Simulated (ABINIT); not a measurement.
# PbI2 (P-3m1): Bethe-Salpeter spectra with ABINIT

Aim: the absorption spectrum of PbI2 (P-3m1) with electron-hole interaction, and what each part of the kernel does.

Method: PBE and many-body steps on it, plane waves, in ABINIT 10.8.3.

## (1) Set-up

It takes space group P-3m1 (No. 164, trigonal). The conventional cell has a = 4.555 Å, b = 4.555 Å, c = 6.977 Å, α = 90.00°, β = 90.00°, γ = 120.00°. Nearest to Pb lie 6 I at 3.21 Å. Nearest to I lie 3 Pb at 3.21 Å. Farther neighbours and most contacts between anions are not listed.

The cell and positions come from the Crystallography Open Database and are kept as given unless a step says otherwise. Spin-orbit coupling is left out unless a step names it.

## (2) Empty states on the mesh, 3×3×2 mesh, 133 bands

This step: ABINIT 10.8.3; DFT, PBE, plane waves, norm-conserving pseudopotentials.

The sums over transitions need many empty states on a uniform mesh; this step solves for them.

The input, run.abi:

```
acell 3*1.0 Angstrom
rprim 
  4.554999999978 0.000000000005 0.000000000000
  -2.277499999993 3.944745714217 0.000000000000
  0.000000000000 0.000000000000 6.977000000000
ntypat 2
znucl 82 53
natom 3
typat 1 2 2
xred 
  0.000000000000 0.000000000000 0.000000000000
  0.333333333333 0.666666666667 0.265000000000
  0.666666666667 0.333333333333 0.735000000000
pp_dirpath "pseudos"
pseudos "Pb.upf, I.upf"
ecut 34
ngkpt 3 3 2
nshiftk 1
shiftk 0 0 0
kptopt 1
chksymbreak 0
iscf -2
irdden 1
istwfk *1
nband 133
nbdbuf 12
tolwfr 1e-09
nstep 60
prtvol 0
indata_prefix "in"
outdata_prefix "out"
tmpdata_prefix "tmp"
```

Started as:

```bash
$ OMP_NUM_THREADS=1 mpirun -n 6 abinit run.abi > log
```

Numbers of over 12 decimals in the logs are rounded to 6 here.

The log of the run:

```text
.Version 10.8.3 of ABINIT. v10.8.2 released Aug 2026.

 Symmetries : space group P-3 m 1 (#164); Bravais hP (primitive hexag.)
[... echo of the input left out ...]
== DATASET  1 ==================================================================
-   mpi_nproc: 6, omp_nthreads: 1 (-1 if OMP is not activated)

--- !DatasetInfo
iteration_state: {dtset: 1, }
dimensions: {natom: 3, nkpt: 6, mband: 133, nsppol: 1, nspinor: 1, nspden: 1, mpw: 8051, }
cutoff_energies: {ecut:  34.0, pawecutdg:  -1.0, }
[...]
1.45411    1.45411    1.47348    1.48176    1.49972    1.49972    1.53047    1.54444
   1.54444    1.57680    1.57837    1.57837    1.58229    1.58626    1.58626    1.60399
   1.60404    1.60710    1.61543    1.63871    1.64795
 prteigrs : prtvol=0 or 1, do not print more k-points.

== END DATASET(S) ==============================================================
================================================================================

 -outvars: echo values of variables after computation  --------
            nband         133
             nkpt           6
          spgroup         164
 [... the other variables as echoed above ...]

 Calculation completed.
```

Elapsed: 39 s, on 6 MPI ranks of Arm Neoverse V2, shared host; peak memory 0.61 GiB; 3.9 min of CPU time.

Numbers from this step:

```yaml
gap: 2.234 eV
k_of_the_valence_top: 0, 0, 0.5
k_of_the_conduction_bottom: 0, 0, 0.5
least_direct_gap: 2.234 eV
k_points_computed: 6
lowest_point_of_the_top_converged_band_above_the_valence_top: 38.06 eV
```

On this mesh the gap is 2.234 eV.

The density comes from a self-consistent run that is not shown.

## (3) Screening, 3×3×2 mesh, 121 bands, screening to 98 eV

The RPA dielectric matrix is built and inverted for each q.

This step: RPA screening on PBE, plane waves, norm-conserving pseudopotentials.

run.abi, as its differences from that of step 2:

```diff
@@ -21,10 +21,11 @@
 chksymbreak 0
-iscf -2
-irdden 1
 istwfk *1
-nband 133
-nbdbuf 12
-tolwfr 1e-09
-nstep 60
-prtvol 0
+occopt 1
+irdwfk 1
+optdriver 3
+nband 121
+ecuteps 3.6
+inclvkb 2
+awtr 1
+symchi 1
 indata_prefix "in"
```

Started as:

```bash
$ OMP_NUM_THREADS=1 mpirun -n 8 abinit run.abi > log
```

The log of the run:

```text
.Version 10.8.3 of ABINIT. v10.8.2 released Aug 2026.

 Symmetries : space group P-3 m 1 (#164); Bravais hP (primitive hexag.)
[... echo of the input left out ...]
== DATASET  1 ==================================================================
-   mpi_nproc: 8, omp_nthreads: 1 (-1 if OMP is not activated)

--- !DatasetInfo
iteration_state: {dtset: 1, }
dimensions: {natom: 3, nkpt: 6, mband: 121, nsppol: 1, nspinor: 1, nspden: 1, mpw: 8051, }
cutoff_energies: {ecut:  34.0, pawecutdg:  -1.0, }
[...]
--------------------------------------------------------------------------------
[... chi0 elements left out ...]
 For q-point:  0.000010 0.000020 0.000030
  dielectric constant =   6.0830
  dielectric constant without local fields =   7.5363

  Average fulfillment of the sum rule on Im[epsilon] for q-point    1 :     49.58  [%]
[... wings left out ...]
  q-point number  2        q = ( 0.333333, 0.000000, 0.000000) [r.l.u.]
--------------------------------------------------------------------------------
[... chi0 elements left out ...]
  Average fulfillment of the sum rule on Im[epsilon] for q-point    2 :     55.03  [%]

 [... 4 further q-points ...]
```

Wall time 27 s (8 MPI ranks); peak memory 2.1 GiB; 3.5 min of CPU time.

Numbers from this step:

| Quantity | Value |
| --- | --- |
| ε∞ with local fields, on this mesh, along the program's q direction | 6.083 |
| the same without local fields | 7.536 |
| plasma frequency | 28.14 eV |
| plane waves in the screening matrix | 287 |

Local fields lower ε∞ by 19 %. On a Γ-centred mesh this coarse the value itself is usually too large, while a short band sum pulls it down.

## (4) Self-energy, 3×3×2 mesh, 121 bands, screening to 98 eV

The self-energy is evaluated for the states that the input lists, and the levels follow from it, in one-shot runs by the linearised quasiparticle equation.

This step: G0W0 on PBE, plane waves, norm-conserving pseudopotentials.

run.abi, as its differences from that of step 3:

```diff
@@ -24,8 +24,17 @@
 irdwfk 1
-optdriver 3
+optdriver 4
 nband 121
+gwcalctyp 0
+ecutsigx 34
+symsigma 1
+nkptgw 2
+kptgw 
+  0.0000000000 0.0000000000 0.5000000000
+  0.0000000000 0.0000000000 0.0000000000
+bdgw 
+  34 39
+  34 39
 ecuteps 3.6
-inclvkb 2
-awtr 1
-symchi 1
+irdscr 1
+ppmodel 1
 indata_prefix "in"
```

The log of the run:

```text
.Version 10.8.3 of ABINIT. v10.8.2 released Aug 2026.

 Symmetries : space group P-3 m 1 (#164); Bravais hP (primitive hexag.)
[... echo of the input left out ...]
== DATASET  1 ==================================================================
-   mpi_nproc: 8, omp_nthreads: 1 (-1 if OMP is not activated)

--- !DatasetInfo
iteration_state: {dtset: 1, }
dimensions: {natom: 3, nkpt: 6, mband: 121, nsppol: 1, nspinor: 1, nspden: 1, mpw: 8051, }
cutoff_energies: {ecut:  34.0, pawecutdg:  -1.0, }
[...]
Band     E0 <VxcDFT>   SigX SigC(E0)      Z dSigC/dE  Sig(E)    E-E0       E
[...]
38   7.346 -11.220  -7.300  -2.968   0.819  -0.221 -10.440   0.780   8.126
       39   7.346 -11.220  -7.300  -2.968   0.819  -0.221 -10.440   0.780   8.126

== END DATASET(S) ==============================================================
================================================================================

 -outvars: echo values of variables after computation  --------
           etotal      0.0000000000E+00
            nband         121
             nkpt           6
          spgroup         164
 [... the other variables as echoed above ...]

 Calculation completed.
```

It took 7.3 s on 8 MPI ranks; peak memory 1.7 GiB; 58 s of CPU time.

Numbers from this step:

| Item | Value |
| --- | --- |
| G0W0 gap on the points computed | 2.987 eV |
| starting gap on the mesh | 2.234 eV |
| k of the valence top | 0, 0, 0.5 |
| k of the conduction bottom | 0, 0, 0.5 |
| least direct G0W0 gap on the computed points | 2.987 eV |

The gap on the mesh goes from 2.23 eV to 2.99 eV, a correction of +0.75 eV.

The gap opens by 0.753 eV; the next steps shift the empty bands rigidly by 0.753 eV.

## (5) Excitons

Optical absorption needs the electron-hole interaction, solved here in a basis of vertical transitions on the mesh.

This step: Bethe-Salpeter equation on PBE with a scissors shift, plane waves, norm-conserving pseudopotentials.

run.abi, as its differences from that of step 4:

```diff
@@ -24,17 +24,17 @@
 irdwfk 1
-optdriver 4
-nband 121
-gwcalctyp 0
-ecutsigx 34
-symsigma 1
-nkptgw 2
-kptgw 
-  0.0000000000 0.0000000000 0.5000000000
-  0.0000000000 0.0000000000 0.0000000000
-bdgw 
-  34 39
-  34 39
+optdriver 99
+bs_calctype 1
+mbpt_sciss 0.753 eV
+bs_loband 31
+nband 42
+bs_exchange_term 1
+bs_coulomb_term 11
+bs_coupling 0
+bs_algorithm 1
+bs_freq_mesh 0 9 0.05 eV
+zcut 0.15 eV
 ecuteps 3.6
+ecutwfn 17
+inclvkb 2
 irdscr 1
-ppmodel 1
 indata_prefix "in"
```

The log of the run:

```text
.Version 10.8.3 of ABINIT. v10.8.2 released Aug 2026.

 Symmetries : space group P-3 m 1 (#164); Bravais hP (primitive hexag.)
[... echo of the input left out ...]
== DATASET  1 ==================================================================
-   mpi_nproc: 8, omp_nthreads: 1 (-1 if OMP is not activated)

--- !DatasetInfo
iteration_state: {dtset: 1, }
dimensions: {natom: 3, nkpt: 6, mband: 42, nsppol: 1, nspinor: 1, nspden: 1, mpw: 2844, }
cutoff_energies: {ecut:  17.0, pawecutdg:  -1.0, }
electrons: {nelect:   7.20000000E+01, charge:   0.00000000E+00, occopt:   1.00000000E+00, tsmear:   1.00000000E-02, }

 Exciton: Calculation of dielectric properties by solving the Bethe-Salpeter equation
 in frequency domain and reciprocal space on a transitions basis set.
 Based on a program developed by L. Reining, V. Olevano, F. Sottile,
 S. Albrecht, and G. Onida. Incorporated in ABINIT by M. Giantomassi.

.Using double precision arithmetic ; gwpc =  8

[... cell and pseudopotentials left out ...]
--------------------------------------------------------------------------------

 ==== K-mesh for the wavefunctions ====
 Number of points in the irreducible wedge :     6
[... list of points left out ...]
 Together with 12 symmetry operations and time-reversal symmetry
 yields    18 points in the full Brillouin Zone.

 ==== Q-mesh for the screening function ====
 Number of points in the irreducible wedge :     6
[... list of points left out ...]
 Together with 12 symmetry operations and time-reversal symmetry
 yields    18 points in the full Brillouin Zone.

 vcoul_init : cutoff-mode = AUXILIARY_FUNCTION
 q-points for optical limit:   1
     1)      0.000010    0.000020    0.000030
 setmesh: FFT mesh size selected  =    24x   24x   36
          total number of points  =        20736

 ==== Fundamental parameters for the solution of the Bethe-Salpeter equation: ====
 Algorithm: Direct diagonalization.
 Dimension of the v, W matrices,  npweps  = 287
 Cutoff for the wavefunctions,    npwwfn  = 2803
 Number of k-points in the IBZ,   nkibz   = 6
 Highest empty band included,     nband   = 42
 === Spin UP ===
 Number of resonant transitions          648
 Lowest occupied state                   31
 Highest occupied state                  36
 Lowest unoccupied state                 37
 Highest unoccupied state                42
 Minimum frequency [eV]           Emin    =   0.00
 Maximum frequency [eV]           Emax    =   9.00
 Frequency step [eV]              dE      =   0.05
 Lorentzian broadening [eV]       eta     =   0.15
 RPA L0 with KS energies and KS wavefunctions
 Scissors operator energy [eV] =          0.75
 Local fields effects (v term) included
 Excitonic effects (W term) included
 Full W_GG' included
 W is read from an external SCR file
 Resonant-only calculation (Hermitian case)

 Calculating epsilon_Macro(q-->0,w), along the following directions:
 q = (  1.186419  0.000000  0.000000) [r.l.u.]
 q = (  0.000000  1.186419  0.000000) [r.l.u.]
 q = (  0.000000  0.000000  2.098397) [r.l.u.]
 q = (  1.369958 -0.684979  0.000000) [r.l.u.]
 q = (  0.000000  1.186419  0.000000) [r.l.u.]
 q = (  0.000000  0.000000  2.098397) [r.l.u.]
 Number of electrons calculated from density =   71.0651; Expected =   72.0000
 average of density, n =  0.084001
 r_s =    1.4165
 omega_plasma =   27.9574 [eV]

. Writing resonant excitonic Hamiltonian on file out_BSR; file size=   0.00 [Gb].
 Direct diagonalization of the resonant excitonic Hamiltonian, Matrix size= 648
. Using LAPACK sequential version.
 Excitonic eigenvalues in eV up to n=   32
   2.55582   3.18312   3.18584   3.42304   3.42585   3.48391   3.49991   3.50242
   3.51128   3.51420   3.54565   3.56693   3.57003   3.57077   3.70221   3.70730
   3.75000   3.75088   3.75948   3.75983   3.83127   3.83799   3.85171   3.91064
   3.91324   3.96336   3.97061   3.97641   3.98210   4.10119   4.10614   4.12386

 First excitonic eigenvalue=    2.56 [eV]
 Last  excitonic eigenvalue=   12.09 [eV]

 GW  direct gap       2.99  0.00 [eV]
 EXC direct gap       2.56  0.00 [eV]
 EXC binding energy   0.43  0.00 [eV]

 Excitonic eigenvalues up to the GW energy gap [eV]
  1 (  2.56  0.00)

 Macroscopic dielectric function:
 omega [eV] <KS_RPA_nlf>  <GW_RPA_nlf>  <BSE>
   0.0000   6.8629   0.0000   5.9660   0.0000   6.5585   0.0000
   0.0500   6.8638   0.0055   5.9666   0.0032   6.5593   0.0051
   0.1000   6.8666   0.0111   5.9681   0.0064   6.5619   0.0102
   0.1500   6.8712   0.0166   5.9708   0.0096   6.5661   0.0153
   0.2000   6.8776   0.0222   5.9745   0.0128   6.5720   0.0204
   0.2500   6.8859   0.0279   5.9793   0.0160   6.5796   0.0256
   0.3000   6.8961   0.0336   5.9851   0.0193   6.5890   0.0309
   0.3500   6.9081   0.0394   5.9921   0.0226   6.6001   0.0362
   0.4000   6.9222   0.0453   6.0001   0.0259   6.6130   0.0417
   0.4500   6.9381   0.0513   6.0092   0.0292   6.6277   0.0472

 Writing KS-RPA macroscopic dielectric function without local fields to file: out_RPA_NLF_MDF
 Writing GW-RPA macroscopic dielectric function without local fields to file: out_GW_NLF_MDF
 Writing EXC Macroscopic dielectric function to file: out_EXC_MDF

== END DATASET(S) ==============================================================
================================================================================

 -outvars: echo values of variables after computation  --------
           etotal      0.0000000000E+00
            nband          42
             nkpt           6
          spgroup         164
 [... the other variables as echoed above ...]

 Calculation completed.
```

It took 11 s on 8 MPI ranks; peak memory 0.86 GiB; 89 s of CPU time.

This step gave:

```yaml
direct_gap_of_the_transition_levels: 2.987 eV
transitions_in_the_window: 648
first_strong_exciton_over_a_fiftieth_of_the_strongest_listed: 2.556 eV
lowest_state: 2.556 eV
binding_of_the_lowest_state_below_the_direct_gap: 0.4312 eV
coulomb_term_of_one_mesh_cell: 0.5125 eV
```

The binding is 0.84 times the screened Coulomb term of one mesh cell (0.51 eV), so it is not shown settled.

The lowest state lies at 2.556 eV, 0.431 eV under the direct gap.

Lines within 3 meV are set at the lowest of them, and the highest group, which the list may cut short, is left out. Lines of the exciton spectrum (strongest = 100):

```
position (eV)  lines merged  oscillator strength, relative
        2.556             1                            3.8
        3.183             2                            100
        3.423             2                             37
        3.484             1                            0.0
        3.500             2                            2.8
        3.511             2                            0.5
        3.546             1                            0.0
        3.567             1                             18
        3.570             2                            1.0
        3.702             1                             54
```

The ε₂ has structure finer than the step of the table below, so its rows give means over 0.2 eV, whole bins alone (the curve runs from 0 to 9 eV). Peaks (eV: height): BSE 3.20: 14.1, 3.70: 18.4, 8.20: 6.87; no electron-hole interaction 4.40: 14.3, 4.95: 16.7, 8.45: 6.70; Kohn-Sham, no shift 3.65: 14.3, 4.15: 16.7, 7.70: 6.70.

Mean over the three Cartesian directions of q; broadening 0.15 eV; transition window only. Limits: finite bands, cutoff and mesh; no spin-orbit coupling; coarse k mesh; exciton not shown settled in the k mesh. The ε₂ by photon energy; means over each step:

```csv
photon energy (eV),BSE,no electron-hole interaction,"Kohn-Sham, no shift"
0.2,0.0205,0.0128,0.0223
0.4,0.0417,0.0259,0.0454
0.6,0.0645,0.0397,0.0703
0.8,0.0899,0.0545,0.0982
1.0,0.119,0.0707,0.131
1.2,0.154,0.0890,0.170
1.4,0.198,0.110,0.221
1.6,0.255,0.135,0.290
1.8,0.333,0.166,0.399
2.0,0.447,0.205,0.625
2.2,0.638,0.257,1.09
2.4,1.04,0.331,1.17
2.6,1.65,0.454,1.59
2.8,2.57,0.735,3.30
3.0,6.37,1.17,7.13
3.2,13.0,1.22,10.3
3.4,12.2,1.83,10.8
3.6,15.5,4.11,13.4
3.8,15.5,8.00,11.8
4.0,10.2,10.5,15.2
4.2,10.4,11.3,16.6
4.4,7.30,13.5,15.1
4.6,6.54,12.0,11.7
4.8,5.23,16.0,7.16
5.0,4.84,16.6,6.66
5.2,4.71,14.3,7.42
5.4,3.26,10.6,5.78
5.6,2.97,6.66,2.64
5.8,2.47,6.77,2.12
6.0,2.88,7.63,1.96
6.2,1.96,4.74,1.43
6.4,1.78,2.38,1.15
6.6,2.31,2.15,1.04
6.8,2.65,1.81,1.02
7.0,3.73,1.36,1.45
7.2,2.84,1.12,2.40
7.4,3.29,1.00,4.00
7.6,4.95,1.08,5.58
7.8,4.49,1.62,5.74
8.0,5.85,2.76,3.24
8.2,6.51,4.27,2.30
8.4,4.19,6.05,2.74
8.6,3.61,5.15,3.30
8.8,4.01,2.85,2.03
```

## (6) Triplet (no exchange term)

run.abi, as its differences from that of step 5:

```diff
@@ -28,4 +28,4 @@
 bs_loband 31
-nband 42
-bs_exchange_term 1
+nband 39
+bs_exchange_term 0
 bs_coulomb_term 11
@@ -33,3 +33,3 @@
 bs_algorithm 1
-bs_freq_mesh 0 9 0.05 eV
+bs_freq_mesh 0 7 0.05 eV
 zcut 0.15 eV
```

The log of the run:

```text
.Version 10.8.3 of ABINIT. v10.8.2 released Aug 2026.

 Symmetries : space group P-3 m 1 (#164); Bravais hP (primitive hexag.)
[... echo of the input left out ...]
== DATASET  1 ==================================================================
-   mpi_nproc: 8, omp_nthreads: 1 (-1 if OMP is not activated)

--- !DatasetInfo
iteration_state: {dtset: 1, }
dimensions: {natom: 3, nkpt: 6, mband: 39, nsppol: 1, nspinor: 1, nspden: 1, mpw: 2844, }
cutoff_energies: {ecut:  17.0, pawecutdg:  -1.0, }
electrons: {nelect:   7.20000000E+01, charge:   0.00000000E+00, occopt:   1.00000000E+00, tsmear:   1.00000000E-02, }

 Exciton: Calculation of dielectric properties by solving the Bethe-Salpeter equation
 in frequency domain and reciprocal space on a transitions basis set.
 Based on a program developed by L. Reining, V. Olevano, F. Sottile,
 S. Albrecht, and G. Onida. Incorporated in ABINIT by M. Giantomassi.

.Using double precision arithmetic ; gwpc =  8

[... cell and pseudopotentials left out ...]
--------------------------------------------------------------------------------

 ==== K-mesh for the wavefunctions ====
 Number of points in the irreducible wedge :     6
[... list of points left out ...]
 Together with 12 symmetry operations and time-reversal symmetry
 yields    18 points in the full Brillouin Zone.

 ==== Q-mesh for the screening function ====
 Number of points in the irreducible wedge :     6
[... list of points left out ...]
 Together with 12 symmetry operations and time-reversal symmetry
 yields    18 points in the full Brillouin Zone.

 vcoul_init : cutoff-mode = AUXILIARY_FUNCTION
 q-points for optical limit:   1
     1)      0.000010    0.000020    0.000030
 setmesh: FFT mesh size selected  =    24x   24x   36
[...]
q = (  0.000000  0.000000  2.098397) [r.l.u.]
 Number of electrons calculated from density =   71.0651; Expected =   72.0000
 average of density, n =  0.084001
 r_s =    1.4165
 omega_plasma =   27.9574 [eV]

. Writing resonant excitonic Hamiltonian on file out_BSR; file size=   0.00 [Gb].
 Direct diagonalization of the resonant excitonic Hamiltonian, Matrix size= 324
. Using LAPACK sequential version.
 Excitonic eigenvalues in eV up to n=   32
   2.47434   3.14704   3.14951   3.29925   3.32425   3.33273   3.41070   3.47716
   3.47989   3.48438   3.48482   3.52931   3.55607   3.55783   3.64407   3.64939
   3.72084   3.72500   3.73146   3.73276   3.80571   3.80777   3.82346   3.90816
   3.91056   3.92271   3.96158   3.96580   3.97252   3.97394   3.98331   4.04863

 First excitonic eigenvalue=    2.47 [eV]
 Last  excitonic eigenvalue=    7.60 [eV]

 GW  direct gap       2.99  0.00 [eV]
 EXC direct gap       2.47  0.00 [eV]
 EXC binding energy   0.51  0.00 [eV]

 Excitonic eigenvalues up to the GW energy gap [eV]
  1 (  2.47  0.00)

 Macroscopic dielectric function:
 omega [eV] <KS_RPA_nlf>  <GW_RPA_nlf>  <BSE>
   0.0000   6.2000   0.0000   5.3601   0.0000   6.7693   0.0000
   0.0500   6.2009   0.0054   5.3606   0.0031   6.7705   0.0070
   0.1000   6.2035   0.0108   5.3621   0.0061   6.7740   0.0141
[...]
0.4000   6.2575   0.0440   5.3929   0.0249   6.8449   0.0580
   0.4500   6.2731   0.0499   5.4017   0.0282   6.8653   0.0657

 Writing KS-RPA macroscopic dielectric function without local fields to file: out_RPA_NLF_MDF
 Writing GW-RPA macroscopic dielectric function without local fields to file: out_GW_NLF_MDF
 Writing EXC Macroscopic dielectric function to file: out_EXC_MDF

== END DATASET(S) ==============================================================
================================================================================

 -outvars: echo values of variables after computation  --------
           etotal      0.0000000000E+00
            nband          39
             nkpt           6
          spgroup         164
 [... the other variables as echoed above ...]

 Calculation completed.
```

It took 5.6 s on 8 MPI ranks; peak memory 0.8 GiB; 44 s of CPU time.

The lowest triplet lies at 2.474 eV; without spin-orbit coupling triplets are dark, so no spectrum is read.

(Part 1 of 3 ends here.)

[Paths, hosts, dates, memory and timing lines, banners, echoed tables and standing remarks are left out of the program output.]

[Logs are printed without paths, hosts, clocks, repeated set-up lines and the standing remarks that a program may print on its own settings, such as how far it seeks lower states.]

[Runs of the session that timed out or met a known fault of the program may be left out.]

[Hosts, paths, dates, database ids (printed as entryN), source tags and the programs' standing remarks are cut or masked in the printed files.]

[G0W0 gaps are taken among the corrected bands and points alone; a level outside them can change the order at an edge.]

[Where the unnamed code stands beside ABINIT at settings called matched, ABINIT's density can come from a denser mesh and the files from another edition; pairs whose starting gaps differed by over 0.03 eV were left out, so agreement reads better than it is.]
